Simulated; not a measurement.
## S_i (8-fold void) in MgS (Fm-3m), charge +1

Aim: the structure, spin and electronic states of S_i (8-fold void) in MgS (Fm-3m) with charge +1. The model is a cell of 54 host atoms with 1 S put in.

Method: plane-wave PAW DFT, PBEsol; relaxation and single points of a defect supercell at fixed charge in a uniform background.

**1. The structure**

The cell holds 55 atoms: 27 Mg and 28 S. Cell: a = 10.992 Å, b = 10.992 Å, c = 10.992 Å, α = 60.0°, β = 60.0°, γ = 60.0°. It derives from MgS (space group Fm-3m). Nearest the centre at fractional (0.250, 0.250, 0.917): S55 at 0.00 Å, Mg25 at 2.24 Å, S2 at 2.24 Å, S12 at 2.24 Å, Mg19 at 2.24 Å, Mg7 at 2.24 Å, S24 at 2.24 Å, Mg29 at 2.24 Å. The cell carries charge +1.

As a file:

```xyz
55
Lattice="0.0000 7.7729 7.7729 7.7729 0.0000 7.7729 7.7729 7.7729 0.0000" Properties=species:S:1:pos:R:3 pbc="T T T"
Mg    0.0000    0.0000    0.0000
S     2.5910    2.5910    2.5910
Mg    2.5910    2.5910    0.0000
S     5.1819    5.1819    2.5910
Mg    5.1819    5.1819    0.0000
S     7.7729    7.7729    2.5910
Mg    2.5910    0.0000    2.5910
S     5.1819    2.5910    5.1819
Mg    5.1819    2.5910    2.5910
S     7.7729    5.1819    5.1819
Mg    7.7729    5.1819    2.5910
S    10.3638    7.7729    5.1819
Mg    5.1819    0.0000    5.1819
S     7.7729    2.5910    7.7729
Mg    7.7729    2.5910    5.1819
S    10.3638    5.1819    7.7729
Mg   10.3638    5.1819    5.1819
S    12.9548    7.7729    7.7729
Mg    0.0000    2.5910    2.5910
S     2.5910    5.1819    5.1819
Mg    2.5910    5.1819    2.5910
S     5.1819    7.7729    5.1819
Mg    5.1819    7.7729    2.5910
S     7.7729   10.3638    5.1819
Mg    2.5910    2.5910    5.1819
S     5.1819    5.1819    7.7729
Mg    5.1819    5.1819    5.1819
S     7.7729    7.7729    7.7729
Mg    7.7729    7.7729    5.1819
S    10.3638   10.3638    7.7729
Mg    5.1819    2.5910    7.7729
S     7.7729    5.1819   10.3638
Mg    7.7729    5.1819    7.7729
S    10.3638    7.7729   10.3638
Mg   10.3638    7.7729    7.7729
S    12.9548   10.3638   10.3638
Mg    0.0000    5.1819    5.1819
S     2.5910    7.7729    7.7729
Mg    2.5910    7.7729    5.1819
S     5.1819   10.3638    7.7729
Mg    5.1819   10.3638    5.1819
S     7.7729   12.9548    7.7729
Mg    2.5910    5.1819    7.7729
S     5.1819    7.7729   10.3638
Mg    5.1819    7.7729    7.7729
S     7.7729   10.3638   10.3638
Mg    7.7729   10.3638    7.7729
S    10.3638   12.9548   10.3638
Mg    5.1819    5.1819   10.3638
S     7.7729    7.7729   12.9548
Mg    7.7729    7.7729   10.3638
S    10.3638   10.3638   12.9548
Mg   10.3638   10.3638   10.3638
S    12.9548   12.9548   12.9548
S     9.0683    9.0683    3.8864
```

Screening for the image-charge correction: ε∞ = 5.53, ε0 = 14.81, from a response run on this crystal (DFPT, PBEsol) at that run's own cell.

The cell's shortest repeat is 11.0 Å.

Spin is on, and the cell's moment is fixed at 1 μB.

**2. Relaxing the atoms, PBEsol**

Each atom starts 0.05 Å or so off its site in a random direction: a symmetric start keeps its symmetry, and would miss off-centre moves and Jahn–Teller distortions. Forces are taken at one point at (¼, ¼, ¼). The cell holds 1 electron fewer than the neutral one, with a uniform background that keeps it neutral on the whole. The electron count is odd, so at least one spin is unpaired; this run locks the moment at 1 μB.

qp1_M1.relax/input.yaml

```yaml
crystal:
  lattice:
    - [0.0, 2.59095128, 2.59095128]
    - [2.59095128, 0.0, 2.59095128]
    - [2.59095128, 2.59095128, 0.0]
  atoms:
    - { symbol: Mg, position: [0.0, 0.0, 0.0] }
    - { symbol: S, position: [0.5, 0.5, 0.5] }
  supercell: [3, 3, 3]
  defects: [{ interstitial: { symbol: S, position: [0.25, 0.25, 0.916667] } }]
total_charge: 1
basis:
  ecutwfc: 420
  xc_grid: 2
hamiltonian:
  xc: pbesol
kpoints:
  mp_grid: { grid: [1, 1, 1], shift: [0.25, 0.25, 0.25] }
magnetization:
  spin_polarized: true
  initial_magnetization: 1
  spin_locking: { lock_magnetization: hard }
scf:
  occupations: { method: fixed }
  max_iter: 60
output:
  forces: true
  charged_corrections: { epsilon: 5.53, static_epsilon: 14.81 }
relax:
  f_tol: 0.02
  max_steps: 80
  random_displacement: { amplitude: 0.05, seed: 8961 }
checkpoint:
  write: "../qp1_M1.relax.run"
  compress: false
  write_wavefunctions: true
  write_every: 100000
```

Command:

```bash
> dft run input.yaml --threads 4 --pin off --max-ram 7536MiB --backend cpu --events-out ev --progress --plain --runs-dir out
```

Numbers of over 12 decimals in the logs are rounded to 6 here.

The program printed:

```text
[... repeated set-up lines and file paths are left out, and long positions are rounded to six places ...]
Engine: dft, aarch64-unknown-linux-gnu
Pseudopotentials: kind: paw
Pseudopotential: Mg, paw, valence charge 10, recommended cutoff 420 eV (normal), Mg.paw
Pseudopotential: S, paw, valence charge 6, recommended cutoff 420 eV (normal), S.paw
Functional definition: PBEsol
  exchange = pbesol_x
  correlation = pbesol_c
Crystal: 55 atoms, lattice volume = 939.229 Å³
Basis set: ecut = 420 eV, 18197 PW (Γ), exchange–correlation on 150×150×150 points (8 copies of the dense FFT grid, shifted against one another)
Bands: 274, of which v1, the nominal top of the filled ones, is band 219 counted from 1 (218 counted from 0)
Symmetry: 1 space group operations
k-points: 1
Non-local potential: Mg, projectors of the file, l = 0: 3, l = 1: 2, l = 2: 1
Non-local potential: S, projectors of the file, l = 0: 2, l = 1: 2, l = 2: 2
PAW form: soft (Blöchl's): semilocal exchange-correlation on the pseudo side does not see the compensation charge
PAW frozen core: Mg, regenerated for the run's functional, and the local potential with it (the file was generated under x = pbe(κ = 0.804, μ = 0.219515), c = pbe(β = 0.066725))
PAW frozen core: S, regenerated for the run's functional, and the local potential with it (the file was generated under x = pbe(κ = 0.804, μ = 0.219515), c = pbe(β = 0.066725))
PAW one-centre angular grid: Mg, 110 points (default); XC on 64 Gauss nodes
PAW one-centre angular grid: S, 110 points (default); XC on 64 Gauss nodes
Initial density: superposition of atomic densities (chi_scale 0.1, normalization cell, long waves kept (reshape's long-wave potential 0.16 eV rms))
Starting moments: Σ|m| = 1 μB on 55 of 55 sites
Initial wavefunctions: pseudopotential atomic-orbital guess
Functional: x = pbesol(κ = 0.804, μ = 0.123457), c = pbesol(β = 0.046)
SCF iter   1: F=—  HF=-76480.639888 eV  |F-HF|=—  |Δ(HF+E_count)|=         —  Δρ=2.14e-2 (↑1.87e-2 ↓2.14e-2)  dr2=1.40e1  dr2_m=6.65e-2  M=1.000 μB ∫|m|=1.010 μB  β_m=0.30  ethr=3.10e-3  ⟨swp⟩=5.0  Hψ=1814  notcnv=0  defer=102
preconditioner: auto → Resta (q_TF=auto, 2.402 Å⁻¹)  ε∞=3.9  [insulator: Δε(μ)=0.240 eV  Ē_g=10.600 eV  n_scr=228 (ndim 8)  ℏωp=18.0 eV  f_vac=0.000  ε∞_Penn≈3.9]
spin=Collinear: Resta preconditioning applied to the charge; magnetization (m = ρ↑ − ρ↓) channel mixes plain (no charge-response kernel on spin).
SCF iter   2: F=—  HF=-76478.710692 eV  |F-HF|=—  |Δ(HF+E_count)|=    1.93e0  Δρ=1.47e-2 (↑1.30e-2 ↓1.47e-2)  dr2=5.91e0  dr2_m=3.91e-2  M=1.000 μB ∫|m|=1.020 μB  β_m=0.58  ethr=3.10e-3  ⟨swp⟩=3.0  Hψ=596  notcnv=0  defer=104
SCF iter   3: F=—  HF=-76477.991831 eV  |F-HF|=—  |Δ(HF+E_count)|=   7.19e-1  Δρ=2.88e-3 (↑2.78e-3 ↓2.88e-3)  dr2=2.44e-1  dr2_m=2.34e-3  M=1.000 μB ∫|m|=1.068 μB  β_m=0.71  ethr=1.35e-3  ⟨swp⟩=5.0  Hψ=992  notcnv=0  defer=105
SCF iter   4: F=—  HF=-76478.049750 eV  |F-HF|=—  |Δ(HF+E_count)|=   5.79e-2  Δρ=8.41e-4 (↑8.41e-4 ↓7.64e-4)  dr2=2.32e-2  dr2_m=3.05e-4  M=1.000 μB ∫|m|=1.090 μB  β_m=0.72  ethr=5.58e-5  ⟨swp⟩=4.0  Hψ=815  notcnv=0  defer=107
SCF iter   5: F=—  HF=-76478.054235 eV  |F-HF|=—  |Δ(HF+E_count)|=   4.48e-3  Δρ=1.69e-3 (↑1.69e-3 ↓5.01e-4)  dr2=3.89e-2  dr2_m=3.64e-3  M=1.000 μB ∫|m|=1.138 μB  β_m=0.72  ethr=5.30e-6  ⟨swp⟩=3.0  Hψ=682  notcnv=0  defer=107
SCF iter   6: F=—  HF=-76478.052647 eV  |F-HF|=—  |Δ(HF+E_count)|=   1.59e-3  Δρ=4.79e-4 (↑4.79e-4 ↓4.22e-4)  dr2=1.07e-3  dr2_m=1.52e-3  M=1.000 μB ∫|m|=1.160 μB  β_m=0.86  ethr=5.30e-6  ⟨swp⟩=2.5  Hψ=653  notcnv=0  defer=107
SCF iter   7: F=—  HF=-76478.058889 eV  |F-HF|=—  |Δ(HF+E_count)|=   6.24e-3  Δρ=1.56e-3 (↑1.56e-3 ↓7.09e-4)  dr2=1.74e-2  dr2_m=9.19e-3  M=1.000 μB ∫|m|=1.376 μB  β_m=0.86  ethr=2.45e-7  ⟨swp⟩=3.0  Hψ=1019  notcnv=0  defer=107
SCF iter   8: F=—  HF=-76478.072384 eV  |F-HF|=—  |Δ(HF+E_count)|=   1.35e-2  Δρ=1.43e-3 (↑1.43e-3 ↓7.95e-4)  dr2=2.18e-2  dr2_m=6.97e-3  M=1.000 μB ∫|m|=1.579 μB  β_m=0.93  ethr=2.45e-7  ⟨swp⟩=3.5  Hψ=1093  notcnv=0  defer=107
SCF iter   9: F=—  HF=-76478.075006 eV  |F-HF|=—  |Δ(HF+E_count)|=   2.62e-3  Δρ=9.62e-4 (↑9.62e-4 ↓2.27e-4)  dr2=7.11e-3  dr2_m=2.77e-3  M=1.000 μB ∫|m|=1.566 μB  β_m=0.97  ethr=2.45e-7  ⟨swp⟩=3.0  Hψ=1092  notcnv=0  defer=107
SCF iter  10: F=—  HF=-76478.080428 eV  |F-HF|=—  |Δ(HF+E_count)|=   5.42e-3  Δρ=4.96e-4 (↑1.96e-4 ↓4.96e-4)  dr2=2.58e-3  dr2_m=6.47e-4  M=1.000 μB ∫|m|=1.747 μB  β_m=0.89  ethr=2.45e-7  ⟨swp⟩=4.0  Hψ=1205  notcnv=0  defer=107
SCF iter  11: F=—  HF=-76478.080544 eV  |F-HF|=—  |Δ(HF+E_count)|=   1.16e-4  Δρ=2.82e-4 (↑2.82e-4 ↓2.31e-4)  dr2=9.81e-4  dr2_m=3.61e-4  M=1.000 μB ∫|m|=1.704 μB  β_m=0.94  ethr=2.45e-7  ⟨swp⟩=3.0  Hψ=1127  notcnv=0  defer=107
SCF iter  12: F=—  HF=-76478.080953 eV  |F-HF|=—  |Δ(HF+E_count)|=   4.09e-4  Δρ=2.02e-4 (↑1.67e-4 ↓2.02e-4)  dr2=2.03e-4  dr2_m=2.64e-4  M=1.000 μB ∫|m|=1.763 μB  β_m=0.97  ethr=2.25e-7  ⟨swp⟩=3.0  Hψ=1112  notcnv=0  defer=107
SCF iter  13: F=—  HF=-76478.081244 eV  |F-HF|=—  |Δ(HF+E_count)|=   2.91e-4  Δρ=2.34e-4 (↑1.36e-4 ↓2.34e-4)  dr2=4.71e-4  dr2_m=2.16e-4  M=1.000 μB ∫|m|=1.716 μB  β_m=0.99  ethr=4.65e-8  ⟨swp⟩=3.0  Hψ=1155  notcnv=0  defer=107
SCF iter  14: F=—  HF=-76478.081367 eV  |F-HF|=—  |Δ(HF+E_count)|=   1.23e-4  Δρ=2.20e-4 (↑2.20e-4 ↓7.99e-5)  dr2=3.74e-4  dr2_m=1.63e-4  M=1.000 μB ∫|m|=1.764 μB  β_m=0.99  ethr=4.65e-8  ⟨swp⟩=3.5  Hψ=1120  notcnv=0  defer=107
SCF iter  15: F=—  HF=-76478.081497 eV  |F-HF|=—  |Δ(HF+E_count)|=   1.30e-4  Δρ=7.73e-5 (↑7.73e-5 ↓5.10e-5)  dr2=6.43e-5  dr2_m=2.30e-5  M=1.000 μB ∫|m|=1.750 μB  β_m=1.00  ethr=4.65e-8  ⟨swp⟩=3.0  Hψ=998  notcnv=0  defer=107
SCF iter  16: F=—  HF=-76478.081516 eV  |F-HF|=—  |Δ(HF+E_count)|=   1.94e-5  Δρ=4.02e-5 (↑2.34e-5 ↓4.02e-5)  dr2=1.97e-5  dr2_m=4.72e-6  M=1.000 μB ∫|m|=1.740 μB  β_m=0.94  ethr=1.47e-8  ⟨swp⟩=3.0  Hψ=945  notcnv=0  defer=107
SCF iter  17: F=—  HF=-76478.081516 eV  |F-HF|=—  |Δ(HF+E_count)|=   6.26e-7  Δρ=3.04e-5 (↑1.91e-5 ↓3.04e-5)  dr2=9.66e-6  dr2_m=3.48e-6  M=1.000 μB ∫|m|=1.740 μB  β_m=0.97  ethr=2.29e-9  ⟨swp⟩=4.0  Hψ=1594  notcnv=0
SCF iter  18: F=—  HF=-76478.081518 eV  |F-HF|=—  |Δ(HF+E_count)|=   2.69e-6  Δρ=1.44e-5 (↑7.69e-6 ↓1.44e-5)  dr2=2.32e-6  dr2_m=7.02e-7  M=1.000 μB ∫|m|=1.742 μB  β_m=0.97  ethr=2.21e-9  ⟨swp⟩=4.5  Hψ=1652  notcnv=0
SCF iter  19: F=—  HF=-76478.081519 eV  |F-HF|=—  |Δ(HF+E_count)|=   6.68e-7  Δρ=4.45e-6 (↑3.63e-6 ↓4.45e-6)  dr2=3.67e-7  dr2_m=8.11e-8  M=1.000 μB ∫|m|=1.742 μB  β_m=0.92  ethr=5.32e-10  ⟨swp⟩=3.5  Hψ=1325  notcnv=0
[...]
relax step   6: F+E_penalty+E_count = -76484.27759392 eV  Δ(F+E_penalty+E_count) = -2.642e-1 eV  max|allowed force component| = 8.500e-1 eV/Å  Δτ_max = 0.2000 Å  (6 SCF iters, dr2 threshold 1.00e-4 eV, accepted)
relax step   7: F+E_penalty+E_count = -76484.43058151 eV  Δ(F+E_penalty+E_count) = -1.530e-1 eV  max|allowed force component| = 4.523e-1 eV/Å  Δτ_max = 0.1949 Å  (6 SCF iters, dr2 threshold 1.00e-4 eV, accepted)
relax step   8: F+E_penalty+E_count = -76484.57232647 eV  Δ(F+E_penalty+E_count) = -1.417e-1 eV  max|allowed force component| = 3.380e-1 eV/Å  Δτ_max = 0.2000 Å  (6 SCF iters, dr2 threshold 5.79e-5 eV, accepted)
relax step   9: F+E_penalty+E_count = -76484.64203730 eV  Δ(F+E_penalty+E_count) = -6.971e-2 eV  max|allowed force component| = 1.968e-1 eV/Å  Δτ_max = 0.2000 Å  (6 SCF iters, dr2 threshold 3.24e-5 eV, accepted)
relax step  10: F+E_penalty+E_count = -76484.66955645 eV  Δ(F+E_penalty+E_count) = -2.752e-2 eV  max|allowed force component| = 5.695e-2 eV/Å  Δτ_max = 0.1441 Å  (6 SCF iters, dr2 threshold 1.31e-5 eV, accepted)
relax step  11: F+E_penalty+E_count = -76484.67009795 eV  Δ(F+E_penalty+E_count) = -5.415e-4 eV  max|allowed force component| = 6.273e-2 eV/Å  Δτ_max = 0.0307 Å  (7 SCF iters, accepted)
SCF iter   1: F=—  HF=-76484.673368 eV  |F-HF|=—  |Δ(HF+E_count)|=         —  Δρ=4.63e-4 (↑3.66e-4 ↓4.63e-4)  dr2=6.00e-3  dr2_m=1.53e-4  M=1.000 μB ∫|m|=1.089 μB  β_m=0.30  ethr=1.53e-5  ⟨swp⟩=5.0  Hψ=977  notcnv=0  defer=107
SCF iter   2: F=—  HF=-76484.672728 eV  |F-HF|=—  |Δ(HF+E_count)|=   6.40e-4  Δρ=3.11e-4 (↑2.71e-4 ↓3.11e-4)  dr2=2.15e-3  dr2_m=6.55e-5  M=1.000 μB ∫|m|=1.089 μB  β_m=0.54  ethr=1.37e-6  ⟨swp⟩=1.5  Hψ=585  notcnv=0  defer=107
SCF iter   3: F=—  HF=-76484.672421 eV  |F-HF|=—  |Δ(HF+E_count)|=   3.07e-4  Δρ=7.57e-5 (↑7.35e-5 ↓7.57e-5)  dr2=1.21e-4  dr2_m=5.24e-6  M=1.000 μB ∫|m|=1.089 μB  β_m=0.65  ethr=4.92e-7  ⟨swp⟩=2.0  Hψ=819  notcnv=0  defer=103
SCF iter   4: F=—  HF=-76484.672434 eV  |F-HF|=—  |Δ(HF+E_count)|=   1.37e-5  Δρ=1.30e-5 (↑1.30e-5 ↓1.28e-5)  dr2=6.19e-6  dr2_m=1.37e-7  M=1.000 μB ∫|m|=1.089 μB  β_m=0.79  ethr=2.77e-8  ⟨swp⟩=2.0  Hψ=826  notcnv=0  defer=98
SCF iter   5: F=—  HF=-76484.672076 eV  |F-HF|=—  |Δ(HF+E_count)|=   3.58e-4  Δρ=3.25e-6 (↑2.98e-6 ↓3.25e-6)  dr2=5.94e-7  dr2_m=3.06e-9  M=1.000 μB ∫|m|=1.089 μB  β_m=0.87  ethr=1.42e-9  ⟨swp⟩=2.0  Hψ=671  notcnv=0  defer=98
iter 6 did not close the SCF: its close was put off for a magnetic moment that had not settled (scf_convergence_deferred on its scf_iter line)
SCF iter   6: F=-76484.672076 eV  HF=-76484.672076 eV  |F-HF|=4.42e-8  |Δ(HF+E_count)|=   6.15e-8  Δρ=9.99e-7 (↑8.04e-7 ↓9.99e-7)  dr2=6.76e-8  dr2_m=5.02e-10  M=1.000 μB ∫|m|=1.089 μB  β_m=0.88  ethr=2.29e-11  ⟨swp⟩=4.0  Hψ=1619  notcnv=0
SCF iter   7: F=-76484.672076 eV  HF=-76484.672076 eV  |F-HF|=2.49e-9  |Δ(HF+E_count)|=   8.82e-9  Δρ=2.93e-7 (↑2.73e-7 ↓2.93e-7)  dr2=4.50e-9  dr2_m=6.34e-11  M=1.000 μB ∫|m|=1.089 μB  ethr=1.55e-11  ⟨swp⟩=1.0  Hψ=1227  notcnv=0
SCF 12 converged in 7 iterations: F = -76484.672076 eV  dr2 = 4.50e-9
relax step  12: F+E_penalty+E_count = -76484.67207606 eV  Δ(F+E_penalty+E_count) = -1.978e-3 eV  max|allowed force component| = 1.992e-2 eV/Å  Δτ_max = 0.0175 Å  (7 SCF iters, accepted)
NSCF: frozen V_eff on 1 k-points
the band table was solved once a step of the walk had ended and its energy, with any forces and stress, was formed, with the checks that follow a solve (2329 applications of the Hamiltonian). They found nothing against the state; [...]
SCF converged after 7 iterations
Stability checked in part: among states of this total moment the steps that led to this state did not find it unstable. No probe was made; neither looks for a lower state of another moment (fixed_total_moment; see scf.lower_state_search)
Magnetization: 1.0000 μB (219.0000 up, 218.0000 down)
Absolute magnetization: 1.0868 μB (∫|ρ↑−ρ↓|, with the PAW one-centre terms)
Spin contamination: 0.0016 ħ² per cell (⟨S²⟩ above its minimum at these occupations)
Per-site moments (μB) at R_I (Å): [(0.00245585, 1.062425), (0.00732599, 1.052583), (0.00106043, 1.052583), [... 52 left out ...]
Free energy (F): -76484.672076 eV
Harris-Foulkes:  -76484.672076 eV  (|F-HF|=2.49e-9)
Internal energy: -76484.672076 eV  (E = F + TS)
E sigma→0 (E₀):  -76484.672076 eV
Fermi energy:    6.768745 (↑ 6.768745, ↓ 6.674194) eV
--- Per-component energies (eV) ---
  E_band       = -8774.216697
  E_kinetic    = 5120.394379
  E_local      = -44759.194906  (includes V_loc(G=0)·N_el)
  E_nonlocal   = 3383.208367
  E_hartree    = 15931.331665
  E_xc         = -3509.385532
  E_vxc        = -3508.721917  (∫ρ·V_xc dr)
  E_paw        = -23956.329348  (= ΣΔE_a)
  E_vpaw       = -872.565532  (= ΣTr[D̂ρ^β])
  E_aug_tail   = -0.000045  (compensation charges beyond the density's cutoff)
  E_ewald      = -28698.020517
  E_core_change = 3.323862  (= ΣΔE_core)
  E_smearing   = -0.000000  (= −TS)
  E_closure    = -0.000000  (closes the sum)
  E_deformation_potential = 13.909375  (in the stress; not in F)
  Σ components = -76484.672076   (vs F -76484.672076, Δ=0.00e0)
--- Forces (eV/Å), atoms counted from 1 ---
  atom   1  Mg     0.00181371    -0.00102602    -0.00160010
  atom   2  S     -0.01035480    -0.00309042     0.00025849
  [... 3 atoms left out ...]
  atom   6  S      0.00164265    -0.00341981     0.00321895
  atom   7  Mg    -0.00395242    -0.00087153     0.00420517
  [... 1 atom left out ...]
  atom   9  Mg     0.00013672     0.00349589    -0.00931338
  [... 2 atoms left out ...]
  atom  12  S     -0.00314198     0.00213528    -0.00272615
  [... 6 atoms left out ...]
  atom  19  Mg    -0.00820203     0.00412089    -0.00580430
  [... 4 atoms left out ...]
  atom  24  S     -0.00040777    -0.00053484    -0.00367228
  atom  25  Mg    -0.00246459    -0.01271530     0.00719236
  [... 3 atoms left out ...]
  atom  29  Mg     0.00907922    -0.00133731    -0.00329141
  [... 25 atoms left out ...]
  atom  55  S      0.00430172     0.00492562    -0.00389653
  max |Σ_I F_I| component: 1.70e-5 eV/Å
--- Charged-cell corrections in eV (Makov–Payne, q = +1.000 e, ε = 14.810) ---
  F (periodic)     = -76484.672076  (uncorrected; the corrections below are reported, never added to it)
  E_corr1          = +0.143378  (monopole, q²α_M/2εL)
  F Makov-Payne    = -76484.528698  (F + E_corr1; no measured alignment; for a localised charge, not one spread in a band: unchecked)
  no potential alignment in this run, which stands beside a crystal: run the host's input off dft write-host-input, and read the two finished runs by dft place-levels (neither reads a slab, a wire or a sheet, whose cell leaves a vacuum)
--- Band table (eV) ---
  k-point 0 ↑: bands = ["-67.8240", "-67.8237", "-67.6735", "-67.6731", [... 266 left out ...] "14.0140", "14.0353", "14.1393", "14.1622"]
  k-point 0 ↓: bands = ["-67.8246", "-67.8244", "-67.6736", "-67.6732", [... 266 left out ...] "14.0231", "14.0432", "14.1550", "14.1733"]
--- Relaxed structure (12 steps of the walk, 12 accepted, 0 SCFs on fresh bases) ---
  F+E_penalty+E_count = -76484.67207606 eV   max|allowed force component| = 1.992e-2 eV/Å
  atoms:
    - { symbol: Mg, position: [0.002167, -0.001037, 0.000521] }
    - { symbol: S, position: [0.168642, 0.161793, 0.170625] }
    [... 3 atoms left out ...]
    - { symbol: S, position: [0.170121, 0.162670, 0.833902] }
    - { symbol: Mg, position: [-0.002618, 0.324329, 0.008538] }
    [... 1 atom left out ...]
    - { symbol: Mg, position: [-0.000547, 0.327215, 0.338132] }
    [... 2 atoms left out ...]
    - { symbol: S, position: [0.074820, 0.589193, 0.834918] }
    [... 6 atoms left out ...]
    - { symbol: Mg, position: [0.336778, -0.004721, 0.001426] }
    [... 4 atoms left out ...]
    - { symbol: S, position: [0.510084, 0.153844, 0.834971] }
    - { symbol: Mg, position: [0.348140, 0.311981, 0.031944] }
    [... 3 atoms left out ...]
    - { symbol: Mg, position: [0.351721, 0.315389, 0.638305] }
    [... 25 atoms left out ...]
    - { symbol: S, position: [0.260557, 0.403377, 0.834914] }
```

It took 5.1 min on 4 threads of Arm Neoverse V1, shared host; peak memory 2.8 GiB; 20 min of CPU time.

Relaxation path:

```
step  energy less that of the first step (eV)  largest force component (eV/Å)
   1                                   0.0000                          2.5922
   2                                  -3.1459                          4.0847
   3                                  -4.8017                          2.6114
   4                                  -5.5327                          1.5774
   5                                  -5.9318                          1.0922
   6                                  -6.1961                          0.8500
   7                                  -6.3491                          0.4523
   8                                  -6.4908                          0.3380
   9                                  -6.5605                          0.1968
  10                                  -6.5880                          0.0569
  11                                  -6.5886                          0.0627
  12                                  -6.5906                          0.0199
```

The atoms that moved most (Å, from the sites as typed, ahead of the random displacement, the mean shift of all atoms taken out):

```
atom      dx      dy      dz  length
 S55   0.554  -0.554   1.273   1.494
 S12   0.703  -0.702  -0.022   0.994
Mg25   0.079   0.363  -0.053   0.375
Mg29  -0.363  -0.078   0.002   0.371
Mg13   0.319   0.127  -0.053   0.348
Mg17  -0.127  -0.319   0.004   0.343
 S22  -0.134   0.015  -0.031   0.138
 S20  -0.015   0.134  -0.016   0.135
```

The largest force component ends at 0.0199 eV/Å, within the tolerance of 0.02 eV/Å. The energy fell by 6.59 eV, counted from the randomly displaced start.

Neighbours of S55 at the end:

```
atom  distance (Å)
 S12         2.042
Mg29         2.359
Mg25         2.360
 S24         2.743
 Mg7         2.846
Mg35         2.847
 S30         3.262
  S6         3.265
 S28         3.290
  S2         3.293
```

(Continued in part 2 of 2.)

[Logs are printed without paths, hosts, clocks, repeated set-up lines and the standing remarks that a program may print on its own settings, such as how far it seeks lower states.]

[Hosts, paths, dates, database ids (printed as entryN), source tags and the programs' standing remarks are cut or masked in the printed files.]

[A defect's name tells the site on which it was built; relaxed atoms can leave that site.]

[For some hosts the program warned that the k-mesh of the response run may be too coarse for force constants and the static dielectric constant; such warnings are not shown here.]
